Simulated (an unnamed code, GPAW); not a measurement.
# Optical response of a layer of SiS2 (model structure), part 2 of 2

A sheet has no bulk dielectric constant, so the results for SiS2 (model structure) are given per area. The cell was made here by substitution or stacking, whether or not such a phase is known. The cell is first relaxed with the unnamed code.

GPAW 26.7.0; DFT, revPBE, plane-wave PAW (GPAW data sets), scalar-relativistic, RPA, optical limit.

So far: Set-up; Relaxation.

### Step 3. Ground state

The self-consistent density comes first; it also tells whether there is a gap, which decides the occupations and the need for a Drude term.

This step: DFT, revPBE, plane-wave PAW (GPAW data sets), scalar-relativistic, ground state (GPAW 26.7.0).

The cell differs from the one that the last finished run ended in (c 29.222 → 18.922 Å).

Input file gs.py:

```python
from ase import Atoms
from ase.dft.bandgap import bandgap
from gpaw import GPAW, PW, FermiDirac

atoms = Atoms(['S', 'S', 'Si'],
              cell=[[3.320467096608, 0.000000000000, 0.000000000000],
                    [-1.660233548304, 2.875608858093, 0.000000000000],
                    [0.000000000000, 0.000000000000, 18.922064280000]],
              scaled_positions=[[0.666666666667, 0.333333333333, 0.570026671000],
                                [0.333333333333, 0.666666666667, 0.429973329000],
                                [0.000000000000, 0.000000000000, 0.500000000000]],
              pbc=[True, True, False])
atoms.calc = GPAW(mode=PW(400), xc='revPBE', kpts={'size': (8, 8, 1), 'gamma': True},
                  occupations=FermiDirac(0.05), maxiter=150, txt='gs.txt')
print('energy (eV)', atoms.get_potential_energy())
print('Fermi level (eV)', atoms.calc.get_fermi_level())
print('valence electrons', atoms.calc.get_number_of_electrons())
print('gap (eV)', bandgap(atoms.calc, output=None)[0])
print('direct gap (eV)', bandgap(atoms.calc, direct=True, output=None)[0])
atoms.calc.write('gs.gpw')
```

Run with:

```console
$ OMP_NUM_THREADS=1 python gs.py
```

Numbers of over 12 decimals in the logs are rounded to 6 here.

What it wrote:

```text
__  _  _
 | _ |_)|_||  |
 |__||  | ||/\| - 26.7.0

Versions:
  Python: 3.12.14
  ASE:    3.29.0
  Numpy:  2.5.5
  Scipy:  1.18.1
  Libxc:  7.0.0

Input parameters:
  mode=PW(ecut=400.0),
  kpts=MonkhorstPack(size=(8, 8, 1), gamma=True),
  maxiter=150,
  occupations=Occupations(name='fermi-dirac', width=0.05, fixmagmom=False),
  xc=XC(name='revPBE')

Diagonalizing LCAO Hamiltonian
Converting LCAO to pw mode

            S

       SiS

Atoms  # Å, Bohr magnetons
|   | symbol |         x |        y |         z |    initial magnetic moments |
| 0 |      S |  1.660234 | 0.958536 | 10.786081 | ( 0.0000,  0.0000,  0.0000) |
| 1 |      S | -0.000000 | 1.917073 |  8.135983 | ( 0.0000,  0.0000,  0.0000) |
| 2 |     Si |  0.000000 | 0.000000 |  9.461032 | ( 0.0000,  0.0000,  0.0000) |

Unit cell  # Å
| periodic |         x |        y |         z |   lengths |     angles |
|      yes |  3.320467 | 0.000000 |  0.000000 |  3.320467 |  90.000000 |
|      yes | -1.660234 | 2.875609 |  0.000000 |  3.320467 |  90.000000 |
|       no |  0.000000 | 0.000000 | 18.922064 | 18.922064 | 120.000000 |

Number of symmetries: 12
Symmetry operations  # r_c * U_cc + t_c -> r_c
|    | kind |            matrix            |
|  0 |  σ   |  1, 1, 0,  0,-1, 0,  0, 0, 1 |
|  1 |  S6  |  1, 1, 0, -1, 0, 0,  0, 0,-1 |
|  2 |  E   |  1, 0, 0,  0, 1, 0,  0, 0, 1 |
|  3 |  C2  |  1, 0, 0, -1,-1, 0,  0, 0,-1 |
|  4 |  C2  |  0, 1, 0,  1, 0, 0,  0, 0,-1 |
|  5 |  C3  |  0, 1, 0, -1,-1, 0,  0, 0, 1 |
|  6 |  S6  |  0,-1, 0,  1, 1, 0,  0, 0,-1 |
|  7 |  σ   |  0,-1, 0, -1, 0, 0,  0, 0, 1 |
|  8 |  σ   | -1, 0, 0,  1, 1, 0,  0, 0, 1 |
|  9 |  i   | -1, 0, 0,  0,-1, 0,  0, 0,-1 |
| 10 |  C3  | -1,-1, 0,  1, 0, 0,  0, 0, 1 |
| 11 |  C2  | -1,-1, 0,  0, 1, 0,  0, 0,-1 |

BZ-sampling:
  Number of BZ points: 64
  Number of IBZ points: 10

  Monkhorst-Pack size: [8, 8, 1]
  Monkhorst-Pack shift: [0.0625, 0.0625, 0.0]

K-points  # in reciprocal-cell coordinates
|   |                                coordinates |     weight |
| 0 | (  0.00000000,   0.00000000,   0.00000000) | 0.01562500 |
| 1 | (  0.12500000,   0.00000000,   0.00000000) | 0.09375000 |
| 2 | (  0.25000000,  -0.12500000,   0.00000000) | 0.09375000 |
| 3 | (  0.25000000,   0.00000000,   0.00000000) | 0.09375000 |
| 4 | (  0.37500000,  -0.12500000,   0.00000000) | 0.18750000 |
| 5 | (  0.37500000,   0.00000000,   0.00000000) | 0.09375000 |
| 6 | (  0.37500000,   0.37500000,   0.00000000) | 0.09375000 |
| 7 | (  0.50000000,   0.25000000,   0.00000000) | 0.09375000 |
| 8 | (  0.50000000,   0.37500000,   0.00000000) | 0.18750000 |
| 9 | (  0.50000000,   0.50000000,   0.00000000) | 0.04687500 |

Plane wave coefficients: 3337
Cutoff: 400.0 eV

Spin-components: 1 (collinear spins)
Bands:           12
Projectors:      15
Spin-degeneracy: 2
Datatype:        complex128

Parallelization:
  kpt:    1
  domain: 1
  band:   1

Density:
  Valence electrons: 16.0
  Components: 1
  Grid points: [16 16 90]
  Charge: 0.0  # |e|

Potential:
  Grid points: [16 16 90]

species:
  S:
    name:    Sulfur
    id:
    Z:       16.0
    valence: 6
    core:    10
    charge:  0.0  # [|e|]
    compensation charges:
      type: gauss
      rc: 0.24  # [Å]
      lmax: 2
    cutoffs:
      filter: 1.77  # [Å]
      core: 1.66  # [Å]
    projectors
    | kind |    occ | energy [eV] | rcut [Å] |
    |   3s |  2.000 |     -17.230 |    0.974 |
    |   3p |  4.000 |      -6.978 |    0.979 |
    |    s |        |       9.981 |    0.974 |
    |    p |        |      20.234 |    0.979 |
    |    d |        |       0.000 |    0.900 |

    Using partial waves for S as LCAO basis

  Si:
    name:    Silicon
    id:
    Z:       14.0
    valence: 4
    core:    10
    charge:  0.0  # [|e|]
    compensation charges:
      type: gauss
      rc: 0.33  # [Å]
      lmax: 2
    cutoffs:
      filter: 1.86  # [Å]
      core: 2.06  # [Å]
    projectors
    | kind |    occ | energy [eV] | rcut [Å] |
    |   3s |  2.000 |     -10.782 |    1.058 |
    |   3p |  2.000 |      -4.060 |    1.058 |
    |    s |        |      16.430 |    1.058 |
    |    p |        |      23.151 |    1.058 |
    |    d |        |       0.000 |    1.058 |

    Using partial waves for Si as LCAO basis

Reference energy: -29609.612211  # eV

eigensolver:
  PPCG
  Converge bands: occupied
  niter=2

density mixing:
  MSR1-Mixer
  Pratt-step length: 0.05
  Maximum mixing coefficient: 0.75
  Old densities: 10
  SVD Regularization: 0.005
  Good broyden scale: 1.0
  Trust region scale: 1.0
  Backstep threshold: 4.0
  History deletion threshold: 6.0
  Fourier metric: weight=20.0, sigma=0.015

occupation numbers:
  Fermi-Dirac:
    width: 0.0500  # eV

poisson solver:
  ecut: 3200.0  # eV

xc functional:
  name: revPBE with 2 nearest neighbor stencil

convergence criteria:
- Maximum [total energy] change in last 3 cyles: 0.0005 eV / valence electron
- Maximum integral of absolute [dens]ity change: 0.0001 electrons / valence electron
- Maximum integral of absolute [eigenst]ate change: 4e-08 eV^2 / valence electron
maximum number of iterations: 150

SCF iterations
|iter     |      energy | eigst |  dens |
|iter:   1||  -14.520076 | +0.07 |       |
|iter:   2||  -14.518386 | -1.55 | -1.01 |
|iter:   3||  -14.453005 | -1.40 | -1.04 |
|iter:   4||  -14.402025 | -1.59 | -1.43 |
|iter:   5||  -14.382113 | -2.44 | -1.63 |
|iter:   6||  -14.382733 | -3.70 | -2.02 |
|iter:   7||  -14.382789c| -4.49 | -2.78 |
|iter:   8||  -14.382781c| -5.54 | -3.40 |
|iter:   9||  -14.382781c| -6.43 | -4.07c|
|iter:  10||  -14.382781c| -7.23 | -4.79c|
|iter:  11||  -14.382781c| -7.69c| -5.22c|

Converged in 11 steps
Energy contributions relative to reference atoms: (reference = -29609.612211)

Energy contributions:
  Kinetic:          12.364518
  Coulomb:         -10.858509
  Zero:              0.043791
  External:          0.000000
  Xc:              -15.932581
  Entropy:          -0.000000
  Spinorbit:         0.000000
  ----------------------------
  Free energy:     -14.382782
  Extrapolated:    -14.382781

dipole moment: (-3.580336, -6.201324, -0.000009)  # |e|*Ang

Fermi level: -2.154
Eigenvalues  # (at kpt = [0.000, 0.000, 0.000])
| band index |      eig [eV] | occ [0-2] |
|          0 |       -17.947 |     2.000 |
|          1 |       -15.395 |     2.000 |
|          2 |        -8.191 |     2.000 |
|          3 |        -3.915 |     2.000 |
|          4 |        -3.338 |     2.000 |
|          5 |        -3.338 |     2.000 |
|          6 |        -3.280 |     2.000 |
|          7 |        -3.280 |     2.000 |
|          8 |         0.880 |     0.000 |
|          9 |         1.623 |     0.000 |
|         10 |         2.289 |     0.000 |
|         11 |         2.289 |     0.000 |

Gap: 1.464 eV
Transition (v -> c):
  (s=0, k=1, n=7, [0.12, 0.00, 0.00]) -> (s=0, k=9, n=8, [0.50, 0.50, 0.00])
Direct/indirect transitions are different
Direct gap: 2.027 eV
Transition at: (s=0, k=9, n=7, [0.50, 0.50, 0.00])
vacuum-level: 3.540  # V

--- standard output ---
energy (eV) -14.382781
Fermi level (eV) -2.153563
valence electrons 16.0
gap (eV) 1.463764
direct gap (eV) 2.026864
```

Read-outs, printed or worked out from the files:

* energy: -14.38 eV
* Fermi energy: -2.154 eV
* gap on the k-mesh: 1.464 eV
* direct gap on the mesh: 2.027 eV
* electrons: 16

There is a gap, 1.46 eV on this mesh (points off the mesh can give less), so no carriers' term is needed.

### Step 4. Bands for the response

The response needs many more empty bands than the density does.

This step: DFT, revPBE, plane-wave PAW (GPAW data sets), scalar-relativistic, bands at fixed density (GPAW 26.7.0).

Input file nscf.py:

```python
from ase.dft.bandgap import bandgap
from gpaw import GPAW, FermiDirac

calc = GPAW('gs.gpw').fixed_density(kpts={'size': (24, 24, 1), 'gamma': True}, nbands=48, convergence={'bands': 42},
                                    occupations=FermiDirac(0.001), txt='nscf.txt')
print('gap (eV)', bandgap(calc, output=None)[0])
print('direct gap (eV)', bandgap(calc, direct=True, output=None)[0])
print('top band over the Fermi level (eV)', min(calc.get_eigenvalues(kpt=k)[41] for k in range(len(calc.get_ibz_k_points()))) - calc.get_fermi_level())
calc.write('full.gpw', mode='all')
```

Run with:

```console
$ OMP_NUM_THREADS=1 python nscf.py
```

What it wrote:

```text
Diagonalizing LCAO Hamiltonian
Converting LCAO to pw mode
convergence criteria:
- Maximum integral of absolute [eigenst]ate change: 4e-08 eV^2 / valence electron
maximum number of iterations: 150

SCF iterations
|iter     |      energy | eigst |  dens |
|iter:   1||             | +3.55 |       |
|iter:   2||             | +2.20 |       |
|iter:   3||             | +1.20 |       |
|iter:   4||             | +0.22 |       |
|iter:   5||             | -0.69 |       |
|iter:   6||             | -1.48 |       |
|iter:   7||             | -2.23 |       |
|iter:   8||             | -2.83 |       |
|iter:   9||             | -3.42 |       |
|iter:  10||             | -4.01 |       |
|iter:  11||             | -4.64 |       |
|iter:  12||             | -5.24 |       |
|iter:  13||             | -5.79 |       |
|iter:  14||             | -6.27 |       |
|iter:  15||             | -6.76 |       |
|iter:  16||             | -7.17 |       |
|iter:  17||             | -7.59c|       |
SCF steps: 17
  __  _  _
 | _ |_)|_||  |
 |__||  | ||/\| - 26.7.0

Versions:
  Python: 3.12.14
  ASE:    3.29.0
  Numpy:  2.5.5
  Scipy:  1.18.1
  Libxc:  7.0.0

Input parameters:
  mode=PW(ecut=400.0),
  convergence={'bands': 42},
  gpts=array([16, 16, 90]),
  kpts=MonkhorstPack(size=(24, 24, 1), gamma=True),
  maxiter=150,
  nbands=48,
  occupations=Occupations(name='fermi-dirac', width=0.001, fixmagmom=False),
  parallel={},
  xc=XC(name='revPBE')

--- standard output ---
gap (eV) 1.463764
direct gap (eV) 2.026864
top band over the Fermi level (eV) 18.678501
```

### Step 5. Dielectric function, RPA

Transitions between filled and empty bands, summed over the zone, give the optical response, so mesh, band count and broadening shape it.

The induced potential is part of this response.

This step: DFT, revPBE, plane-wave PAW (GPAW data sets), scalar-relativistic, RPA, optical limit (GPAW 26.7.0).

Input file df.py:

```python
from gpaw.response.df import DielectricFunction

df = DielectricFunction('full.gpw', frequencies={'type': 'nonlinear', 'domega0': 0.03, 'omega2': 8},
                        ecut=80,
                        eta=0.1,
                        nbands=42,
                        truncation='2D',
                        txt='df.txt')
for direction in ['x', 'z']:
    df.get_polarizability(xc='RPA', direction=direction, filename=f'df_{direction}.csv')
```

Run with:

```console
$ OMP_NUM_THREADS=1 python df.py
```

What it wrote:

```text
Using integrator: PointIntegrator
NonLinearFrequencyDescriptor(from 0.000 to 39.119 eV, 432 points)
Nonperiodic BCs:  [False False  True]
Using integrator: PointIntegrator
NonLinearFrequencyDescriptor(from 0.000 to 39.119 eV, 432 points)
Nonperiodic BCs:  [False False  True]

Calculating chi0 body with:
    Ground state adapter containing:
    Number of spins: 1
    Number of kpoints: 576
    Number of irreducible kpoints: 61
    Number of completely occupied states: 8
    Number of partially occupied states: 8

    Linear response parametrization:
    q_c: [0.0, 0.0, 0.0]
    Number of frequency points: 432
    Planewave cutoff: 80.0
    Number of bands: 42
    Number of planewaves: 321
    Broadening (eta): 0.1

Integrating chi0 body.

Symmetries of q_c:
    Direct symmetries (Uq -> q): 12
    Indirect symmetries (TUq -> q): 0
In total 12 allowed symmetries.

61 groups of equivalent kpoints. 89.409722% reduction.

Integral kind: spectral function

Calculating chi0 optical extensions with:
    Ground state adapter containing:
    Number of spins: 1
    Number of kpoints: 576
    Number of irreducible kpoints: 61
    Number of completely occupied states: 8
    Number of partially occupied states: 8

    Linear response parametrization:
    Number of frequency points: 432
    Planewave cutoff: 80.0
    Number of bands: 42
    Number of planewaves: 321
    Broadening (eta): 0.1
Integrating chi0 head and wings.

Symmetries of q_c:
    Direct symmetries (Uq -> q): 12
    Indirect symmetries (TUq -> q): 0
In total 12 allowed symmetries.

61 groups of equivalent kpoints. 89.409722% reduction.

Integral kind: spectral function wings
```

Read-outs, printed or worked out from the files:

| Property | Result |
| --- | --- |
| static polarisability along x | 2.885 Å |
| strongest absorbance peak | 5.952 eV |
| peak absorbance | 22.16 % |

Some rows of df_x.csv (energy; Re and Im without local fields; Re and Im with them):

```text
0.000000, 3.404612, -0.000000, 2.885434, -0.000000
0.460735, 3.430052, 0.011200, 2.906218, 0.009155
0.943989, 3.515711, 0.024895, 2.976336, 0.020415
1.451455, 3.689781, 0.045856, 3.119706, 0.037995
1.984998, 4.044144, 0.112386, 3.418179, 0.098565
2.546682, 4.510786, 0.599511, 3.780043, 0.543527
3.138794, 4.713284, 0.807850, 3.858475, 0.704291
3.763875, 6.092744, 1.206026, 4.864270, 0.918308
4.424758, 7.234570, 4.512114, 5.628482, 3.235146
5.124608, 3.089804, 6.321967, 2.997752, 5.148183
5.866977, 2.197570, 8.625452, 2.269588, 7.048329
6.655862, -1.739538, 6.131000, -1.026660, 4.823945
7.495775, -1.953019, 4.126258, -0.536695, 3.631987
8.391833, -2.486610, 3.282142, -1.798542, 3.491524
9.349861, -2.481194, 1.757171, -2.166527, 1.990980
10.376517, -1.950350, 0.861814, -1.789965, 0.961344
11.479449, -1.421394, 0.710899, -1.196680, 0.732827
12.667487, -1.183710, 0.492987, -1.009472, 0.581491
13.950874, -0.906063, 0.471811, -0.723148, 0.464201
15.341572, -0.867640, 0.330364, -0.659063, 0.439652
16.853625, -0.685835, 0.163933, -0.634461, 0.237164
18.503643, -0.557606, 0.141601, -0.479239, 0.172112
```

Values under the direct gap are tails of Lorentzian lines. The absorbance of the free sheet, E ∥ x by photon energy; read off at these points:

```tsv
photon energy (eV)	absorbance of the free sheet, E ∥ x (%)
0.00	0
0.50	0.00318
1.00	0.0140
1.50	0.0386
2.00	0.133
2.50	0.759
3.00	1.19
3.50	1.61
4.00	3.87
4.50	9.09
5.00	15.0
5.50	13.8
6.00	21.1
6.50	18.2
7.00	15.7
7.50	14.7
7.73	16.3
8.00	15.6
8.50	15.2
9.00	12.4
9.50	10.1
10.00	7.44
10.50	5.71
11.00	4.77
11.50	5.05
12.00	4.41
12.50	4.91
13.00	4.52
13.50	3.61
14.00	4.06
14.50	3.62
15.00	4.16
15.50	4.34
16.00	3.62
16.50	2.99
17.00	2.42
17.50	2.38
18.00	2.12
18.50	1.99
```

Values under the direct gap are tails of Lorentzian lines. The Im polarisability per area by photon energy; read off at these points:

```tsv
photon energy (eV)	E ∥ x (Å)	E ∥ z (Å)
0.00	0	0
0.50	0.00998	1.2e-4
1.00	0.0220	2.4e-4
1.50	0.0404	3.7e-4
2.00	0.104	5.2e-4
2.50	0.481	7.4e-4
3.00	0.629	9.7e-4
3.50	0.735	0.00140
4.00	1.59	0.00269
4.50	3.52	0.00386
5.00	5.59	0.0109
5.50	4.62	0.00574
6.00	7.13	0.0135
6.50	5.44	0.0432
7.00	4.20	0.0629
7.50	3.64	0.0566
7.67	4.03	0.0527
8.00	3.67	0.0525
8.50	3.35	0.0641
9.00	2.50	0.0823
9.50	1.87	0.104
10.00	1.27	0.0667
10.50	0.910	0.0754
11.00	0.717	0.113
11.50	0.728	0.160
12.00	0.605	0.117
12.50	0.650	0.125
13.00	0.572	0.115
13.50	0.437	0.140
14.00	0.475	0.187
14.50	0.407	0.152
15.00	0.455	0.162
15.50	0.460	0.194
16.00	0.369	0.218
16.50	0.294	0.252
17.00	0.230	0.294
17.50	0.219	0.339
18.00	0.189	0.494
18.16	0.188	0.510
18.50	0.172	0.506
```

Table of Re polarisability per area by photon energy:

```tsv
photon energy (eV)	E ∥ x (Å)	E ∥ z (Å)
0.0	2.89	0.344
0.5	2.91	0.344
1.0	2.99	0.345
1.5	3.14	0.347
2.0	3.43	0.349
2.5	3.79	0.352
3.0	3.79	0.356
3.5	4.28	0.361
4.0	5.40	0.367
4.5	5.69	0.374
5.0	3.49	0.382
5.5	2.83	0.390
6.0	0.164	0.411
6.5	-0.827	0.423
7.0	-1.10	0.409
7.5	-0.534	0.404
8.0	-1.35	0.414
8.5	-2.08	0.428
9.0	-1.87	0.440
9.5	-2.05	0.409
10.0	-1.88	0.415
10.5	-1.67	0.456
11.0	-1.35	0.491
11.5	-1.20	0.454
12.0	-1.05	0.439
12.5	-1.01	0.452
13.0	-0.910	0.482
13.5	-0.844	0.520
14.0	-0.727	0.494
14.5	-0.738	0.498
15.0	-0.674	0.528
15.5	-0.681	0.582
16.0	-0.697	0.586
16.5	-0.690	0.631
17.0	-0.605	0.645
17.5	-0.572	0.721
18.0	-0.533	0.698
18.5	-0.480	0.635
```

The most distinct maxima of the absorbance of the free sheet, E ∥ x lie at 5.97 and 7.73 eV, the highest at 5.97 eV. 

### Step 6. Results

```json
{
 "static polarisability along x": "2.89 Å",
 "strongest absorbance peak": "5.95 eV",
 "peak absorbance": "22.2 %"
}
```

What this shows: At this level (revPBE, RPA) the SiS2 sheet has a static in-plane polarisability of 2.89 Å and absorbs 0.3 % of green light at normal incidence. In the base run the highest peak of the absorbance is 22.2 % of normally incident light, at 5.95 eV (E ∥ x, up to 19 eV). On the mesh the gap is 1.46 eV and the least direct gap 2.03 eV, so on this mesh the band edges lie at different points. Excitons and phonon-assisted transitions are missing; revPBE gaps are as a rule too small, which pulls the onset down and the polarisability up. The sum runs over mesh points, so small or evenly spaced maxima can still be ripples of the mesh. The curves end at 19 eV, about where the summed bands run out. GPAW gives the polarisability directly, with the Coulomb interaction cut off across the sheet.

[Machine, clock and banner lines and Python warnings are left out of the logs.]

[Logs are printed without paths, hosts, clocks, repeated set-up lines and the standing remarks that a program may print on its own settings, such as how far it seeks lower states.]

[Hosts, paths, dates, database ids (printed as entryN), source tags and the programs' standing remarks are cut or masked in the printed files.]
